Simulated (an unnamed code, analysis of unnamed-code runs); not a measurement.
# monolayer YCl3 with V_Y-V_Cl, part 3 of 3

We look for the structure, spin, formation energy and gap states of neutral V_Y-V_Cl in monolayer YCl3. Model: a cell of 32 host atoms with 1 Y and 1 Cl taken out.

unnamed code; plane-wave PAW DFT, PBE; supercells relaxed in a periodic cell with vacuum, the primitive cell and the final single points with the Coulomb interaction cut along the normal.

So far. Step 4 (Band edges against the vacuum level): The band edges were searched for over the zone, on the density of this mesh. The valence top lies 8.39 eV and the conduction bottom 3.27 eV below the vacuum level: a gap of 5.12 eV. Step 5 (Relaxing the neutral defect): With the common shift of the atoms taken out, the largest displacement is 2.33 Å, and the sheet with its defect is 0.67 Å thicker than the perfect one.

## (6) Energies and states on the vacuum scale

Level of this step: plane-wave PAW DFT, PBE, Coulomb cut-off along the normal; single point of a defect in a monolayer on the structure relaxed with PBE (unnamed code).

Single points with the cut-off give energies without the images along the normal, and levels against the vacuum; the images in the plane remain.

The cell differs from the one that the last finished run ended in (c 17.000 → 33.000 Å).

Input file q0.point.pbe/input.yaml:

```yaml
crystal:
  lattice:
    - [13.958513, -0.01678415, 0.0]
    - [-6.95366987, 12.10317488, 0.0]
    - [0.0, 0.0, 33.0]
  atoms:
    - { symbol: "Y", position: [0.33422107, 0.01551684, 0.48929292] }
    - { symbol: "Y", position: [0.01820893, 0.34639898, 0.49710229] }
    - { symbol: Cl, position: [-0.01370007, -0.01644172, 0.5432031] }
    - { symbol: Cl, position: [0.18921035, 0.3731498, 0.54635906] }
    - { symbol: Cl, position: [0.45562015, 0.38443987, 0.51671278] }
    - { symbol: Cl, position: [0.00035799, 0.17401878, 0.45336035] }
    - { symbol: Cl, position: [0.1631761, -0.02463522, 0.44560904] }
    - { symbol: "Y", position: [0.35187387, 0.52692301, 0.50510876] }
    - { symbol: "Y", position: [0.00181404, 0.83126347, 0.49671213] }
    - { symbol: Cl, position: [0.01439123, 0.50056479, 0.53833287] }
    - { symbol: Cl, position: [0.18917228, 0.89912694, 0.54281755] }
    - { symbol: Cl, position: [0.35967374, 0.69552384, 0.54086483] }
    - { symbol: Cl, position: [0.37674209, 0.88738933, 0.44415381] }
    - { symbol: Cl, position: [0.01369514, 0.67866795, 0.45736392] }
    - { symbol: Cl, position: [0.20042898, 0.47221458, 0.45029729] }
    - { symbol: "Y", position: [0.84918185, 0.01282008, 0.49759384] }
    - { symbol: Cl, position: [0.48896084, 0.01132656, 0.53468306] }
    - { symbol: Cl, position: [0.70077242, 0.35230779, 0.54349436] }
    - { symbol: Cl, position: [0.87510422, 0.18103548, 0.54283447] }
    - { symbol: Cl, position: [0.88049808, 0.36455003, 0.44937395] }
    - { symbol: Cl, position: [0.40804339, 0.22438622, 0.47313447] }
    - { symbol: Cl, position: [0.68459875, -0.00468694, 0.44951077] }
    - { symbol: "Y", position: [0.83461439, 0.49775303, 0.49683739] }
    - { symbol: "Y", position: [0.51547712, 0.86097252, 0.49410456] }
    - { symbol: Cl, position: [0.50775459, 0.52993919, 0.5554387] }
    - { symbol: Cl, position: [0.67138897, 0.8783396, 0.54323467] }
    - { symbol: Cl, position: [0.87135868, 0.67321624, 0.54510379] }
    - { symbol: Cl, position: [0.85649396, 0.85695715, 0.45370119] }
    - { symbol: Cl, position: [0.49508474, 0.68189123, 0.45599483] }
    - { symbol: Cl, position: [0.70722042, 0.51678083, 0.4490832] }
  periodic: [true, true, false]
basis:
  ecutwfc: 420
  xc_grid: 2
hamiltonian:
  xc: pbe
kpoints:
  mp_grid: { grid: [1, 1, 1] }
scf:
  occupations: { method: fermi_dirac, width: 0.01 }
  max_iter: 60
output:
  forces: true
  eigenvalues: true
  eigenstates: { localisation: true }
  populations: true
  band_densities: [{ bands: [v1, v1] }, { bands: [c1, c1] }]
  dos: { e_range: [-4, 4], de: 0.05, method: smearing }
  write_density: true
  write_potential: true
  volumetric_format: npy
checkpoint:
  write: "../q0.point.pbe.run"
  compress: false
  write_wavefunctions: false
  write_every: 100000
```

Launch:

```bash
$ dft run input.yaml --threads 4 --pin off --max-ram 9420MiB --backend cpu --events-out ev --progress --plain --runs-dir out
```

Numbers of over 12 decimals in the logs are rounded to 6 here.

The program printed:

```text
[...]
Crystal: 30 atoms, lattice volume = 5571.245 Å³
Basis set: ecut = 420 eV, 109037 PW (Γ), exchange–correlation on 192×192×450 points (8 copies of the dense FFT grid, shifted against one another)
Bands: 149, of which v1, the nominal top of the filled ones, is band 119 counted from 1 (118 counted from 0)
Symmetry: 1 space group operations
[...]
k-points: 1
[...]
SCF iter   1: F=—  HF=-51831.841908 eV  |F-HF|=—  |Δ(HF+E_count)|=         —  Δρ=1.20e-3  dr2=2.60e-1  ethr=1.77e-3  ⟨swp⟩=7.0  Hψ=669  notcnv=0  defer=10
[...]
SCF iter   9: F=-51831.742823 eV  HF=-51831.742823 eV  |F-HF|=2.32e-8  |Δ(HF+E_count)|=   5.32e-8  Δρ=6.02e-7  dr2=1.46e-8  ethr=4.20e-11  ⟨swp⟩=26.0  Hψ=1602  notcnv=0
SCF 1 converged in 9 iterations: F = -51831.742823 eV  dr2 = 1.46e-8
[...]
SCF converged after 9 iterations
Free energy (F): -51831.742823 eV
[...]
Internal energy: -51831.742823 eV  (E = F + TS)
E sigma→0 (E₀):  -51831.742823 eV
Fermi energy:    -6.327784 eV
[...]
--- Forces (eV/Å), atoms counted from 1 ---
  atom   1  Y      0.00320617    -0.00541464    -0.01073693
  atom   2  Y     -0.00006992     0.00291301    -0.00476983
  [... 1 atom left out ...]
  atom   4  Cl     0.00069565    -0.00180168     0.00360698
  atom   5  Cl    -0.00195308    -0.01519381    -0.00567030
  [... 2 atoms left out ...]
  atom   8  Y     -0.00225097    -0.00136420    -0.00568785
  [... 2 atoms left out ...]
  atom  11  Cl    -0.00168593    -0.00166734     0.00171213
  [... 5 atoms left out ...]
  atom  17  Cl     0.00150784     0.00115870     0.00240851
  atom  18  Cl    -0.00142449    -0.00036568     0.00443430
  [... 2 atoms left out ...]
  atom  21  Cl    -0.00185142     0.00890855     0.00120192
  [... 3 atoms left out ...]
  atom  25  Cl     0.00027744     0.00805885     0.00175447
  [... 4 atoms left out ...]
  atom  30  Cl     0.00447584    -0.00050946     0.00402038
  max |Σ_I F_I| component: 7.80e-5 eV/Å
--- Band table (eV) ---
[...]
° read free of the cell's end (the report's vacuum.weakly_bound_levels)
--- Löwdin populations: 30 sites ---
  site symbol       q [e]
     0      Y      9.8897
     1      Y      9.9798
  [... 1 atom left out ...]
     3     Cl      7.3142
     4     Cl      6.8831
  [... 2 atoms left out ...]
     7      Y      9.9209
  [... 2 atoms left out ...]
    10     Cl      7.2849
  [... 5 atoms left out ...]
    16     Cl      7.2967
    17     Cl      7.4195
  [... 2 atoms left out ...]
    20     Cl      7.2252
  [... 3 atoms left out ...]
    24     Cl      7.0081
  [... 4 atoms left out ...]
    29     Cl      7.4145
  spilling = 0.003589 (of n_electrons = 238.000000)
--- Band densities, each state counted as filled ---
  window                                       electrons  max residual (eV)  cut levels
  bands: [v1, v1]                               2.000000             3.1e-9           0
  bands: [c1, c1]                               2.000000             2.1e-4           0
```

Elapsed: 29 s, on 4 threads of Arm Neoverse V2, shared host; peak memory 3.6 GiB.

With the cut-off the largest force on the relaxed structure is 0.016 eV/Å, so the structure stays at rest.

From eigenstates.tsv, first k-point; energies on the run's zero. The participation number counts the atoms that a state is spread over, of 30; bands count from 0.

| spin | band | energy (eV) | occupation | participation | largest share on | share |
| --- | --- | --- | --- | --- | --- | --- |
| both | 113 | -7.635 | 2.00 | 3.5 | Cl18 | 0.40 |
| both | 114 | -7.585 | 2.00 | 4.0 | Cl30 | 0.38 |
| both | 115 | -7.299 | 2.00 | 2.8 | Cl18 | 0.46 |
| both | 116 | -7.150 | 2.00 | 2.0 | Cl18 | 0.67 |
| both | 117 | -7.102 | 2.00 | 2.0 | Cl30 | 0.67 |
| both | 118 | -6.822 | 2.00 | 2.3 | Cl30 | 0.51 |
| both | 119 | -5.834 | 0.00 | 3.0 | Cl5 | 0.41 |
| both | 120 | -3.639 | 0.00 | 5.6 | Y8 | 0.33 |
| both | 121 | -3.506 | 0.00 | 4.8 | Y8 | 0.40 |
| both | 122 | -3.408 | 0.00 | 6.1 | Y1 | 0.35 |
| both | 123 | -3.321 | 0.00 | 8.4 | Y8 | 0.22 |

Under PBE at the zone centre alone, the highest filled state is spread over 2 of 30 atoms, and the lowest empty one, 0.99 eV above it, is spread over 3 of 30 atoms.

Löwdin populations of the atoms near the centre, and their excess over far atoms of the same element, which can also hold differences between inequivalent host sites (the log counts sites from 0):

| atom | distance from the centre (Å) | electrons | excess |
| --- | --- | --- | --- |
| Cl5 | 1.51 | 6.883 | -0.422 |
| Cl21 | 1.72 | 7.225 | -0.080 |
| Cl18 | 3.25 | 7.420 | 0.114 |
| Y1 | 3.29 | 9.890 | -0.084 |
| Cl25 | 3.43 | 7.008 | -0.297 |
| Cl17 | 4.01 | 7.297 | -0.009 |
| Cl30 | 4.29 | 7.414 | 0.109 |
| Y8 | 4.38 | 9.921 | -0.053 |

Smooth density of the highest filled band in the cb plane at fractional x = 0.445, through the centre, with atoms of Cl within 0.45 Å of it.

Values in units of 1e-3 Å⁻³, 13 rows by 16 columns, each cell a mean:
```
0.0 0.0 0.0 0.0 0.0 0.0 0.0 0.0 0.0 0.0 0.0 0.0 0.0 0.0 0.0 0.0
0.0 0.0 0.0 0.0 0.0 0.0 0.0 0.0 0.0 0.0 0.0 0.0 0.0 0.0 0.0 0.0
0.0 0.0 0.0 0.0 0.0 0.0 0.0 0.0 0.0 0.0 0.0 0.0 0.0 0.0 0.0 0.0
0.0 0.0 0.0 0.0 0.0 0.0 0.0 0.0 0.0 0.0 0.0 0.0 0.0 0.0 0.0 0.0
0.0 0.0 0.0 0.0 0.0 0.0 0.0 0.0 0.0 0.0 0.0 0.0 0.0 0.0 0.0 0.0
0.0 0.0 0.0 0.0 0.0 0.0 0.0 0.0 0.0 0.0 0.0 0.0 0.0 0.0 0.0 0.0
0.0 0.0 0.0 0.0 0.0 0.0 0.0 0.2 0.0 0.0 0.0 0.0 0.0 0.0 0.0 0.0
0.0 0.0 0.0 0.0 0.0 0.0 0.2 2.3 0.7 0.1 0.0 0.0 0.0 0.0 0.0 0.0
0.0 0.0 0.0 0.0 0.0 0.0 0.1 0.4 2.3 0.2 0.0 0.0 0.0 0.0 0.0 0.0
0.0 0.0 0.0 0.0 0.0 0.0 0.1 0.0 0.0 0.0 0.0 0.0 0.0 0.0 0.0 0.0
0.0 0.0 0.0 0.0 0.0 0.0 0.0 0.0 0.0 0.0 0.0 0.0 0.0 0.0 0.0 0.0
0.0 0.0 0.0 0.0 0.0 0.0 0.0 0.0 0.0 0.0 0.0 0.0 0.0 0.0 0.0 0.0
0.0 0.0 0.0 0.0 0.0 0.0 0.0 0.0 0.0 0.0 0.0 0.0 0.0 0.0 0.0 0.0
```
Columns run along c (16.0 Å, from fractional 0.28 to 0.76 of the cell), rows up along b (14.0 Å). Atoms in or near the plane, at fractional coordinates: Cl at (0.52, 0.38), Cl at (0.47, 0.22).

Smooth density of the lowest empty band in the cb plane at fractional x = 0.445, through the centre, with atoms of Cl within 0.45 Å of it.

Ten steps, logarithmic in the rise over the least value, from '0' (0.00 Å⁻³) to '9' (0.56 Å⁻³), each cell a mean:
```
00000000000000000000000000000000000000000000
00000000000000000000000000000000000000000000
00000000000000000000000000000000000000000000
00000000000000000000000000000000000000000000
00000000000000000000000000000000000000000000
00000000000000000000000000000000000000000000
00000000000000000000000000000000000000000000
00000000000000000000000000000000000000000000
00000000000000000000000000000000000000000000
00000000000000000000000001221000000000000000
00000000000000000000001102332100000000000000
00000000000000000000002454111000000000000000
00000000000000000001232366410000000000000000
00000000000000000001478732210000000000000000
00000000000000000136778862000000000000000000
00000000000000000047996321000000000000000000
00000000000000002333665200000000000000000000
00000000000000002566311000000000000000000000
00000000000000133245310000000000000000000000
00000000000001234310000000000000000000000000
00000000000000122210000000000000000000000000
00000000000000011100000000000000000000000000
00000000000000000000000000000000000000000000
00000000000000000000000000000000000000000000
```
Columns run along c (16.0 Å, from fractional 0.28 to 0.76 of the cell), rows up along b (14.0 Å). Atoms in or near the plane, at fractional coordinates: Cl at (0.52, 0.38), Cl at (0.47, 0.22).

Electrostatic potential energy in the cb plane at fractional x = 0.445, through the centre, with atoms of Cl within 0.45 Å of it. With pseudopotentials it is smooth inside the atoms' cores, unlike the true potential.

Ten even steps from '0' (-22 eV) to '9' (0 eV), each cell a mean:
```
99999999999998777888740004899999999999999999
99999999999987324777775568999999999999999999
99999999999997545654457889999999999999999999
99999999999998876410025789999999999999999999
99999999999999886410025788999999999999999999
99999999999999987654456678999999999999999999
99999999999999876677777678999999999999999999
99999999999998510167888888999999999999999999
99999999999998500156667788999999999999999999
99999999999999865665345678899999999999999999
99999999999999988764335666789999999999999999
99999999999999998776556520378999999999999999
99999999999999998887766532479999999999999999
99999999999999999986311367899999999999999999
99999999999999999973000048999999999999999999
99999999999999999874000168999999999999999999
99999999999999987545555799999999999999999999
99999999999999961001689999999999999999999999
99999999999999960001689999999999999999999999
99999999999999986456889999999999999999999999
99999999999999988777788899999999999999999999
99999999999999887665678899999999999999999999
99999999999999887655666678999999999999999999
99999999999999988777640005899999999999999999
```
Columns run along c (16.0 Å, from fractional 0.28 to 0.76 of the cell; values clipped at the 3rd and 97th percentile), rows up along b (14.0 Å). Atoms in or near the plane, at fractional coordinates: Cl at (0.52, 0.38), Cl at (0.47, 0.22).

Formation energy from total energies, with Y (hcp) and Cl (Cl2 molecule) as references:

| total moment (μB) | formation energy (eV) |
| --- | --- |
| 0 | 11.48 |
| 2 | 11.75 |

At the limits that the elements set: 2.07 eV (Cl-rich) and 8.34 eV (Y-rich); other compounds of these elements are not counted.

## (7) Outcome

- valence top of the perfect sheet below vacuum: 8.39 eV
- gap of the perfect sheet (PBE): 5.12 eV
- largest displacement, common shift taken out: 2.33 Å
- atoms nearest to the centre: Cl 1.51, Cl 1.72, Cl 3.25, Y 3.29, Cl 3.43, Cl 4.01 Å
- formation energy, elements as references (PBE): 11.48 eV
- moment of the lowest state among those obtained: 0 μB

In words: Under PBE the neutral defect costs 11.48 eV against the perfect sheet and the elements' reference phases, lowest with the moment held at 0 μB; the state with 2 μB lies 0.27 eV higher. The two ended in unlike structures (atoms up to 1.8 Å apart), and neither moment was tried on the other's structure, so this difference is not that of the spin alone. What this leaves open: the images lie 14.0 Å apart in the plane; semilocal functionals make the gap too small and spread bound carriers; Kohn–Sham levels are not transition levels, and excitons, strong in sheets, are left out; the binding of the gas molecule that sets a chemical potential is uncorrected; a free-standing sheet, no substrate.

[Logs are printed without paths, hosts, clocks, repeated set-up lines and the standing remarks that a program may print on its own settings, such as how far it seeks lower states.]

[Hosts, paths, dates, database ids (printed as entryN), source tags and the programs' standing remarks are cut or masked in the printed files.]

[Maps of the electrostatic potential energy from the unnamed code leave out the sawtooth potential of an applied field or a dipole correction, so their vacuum need not be flat.]
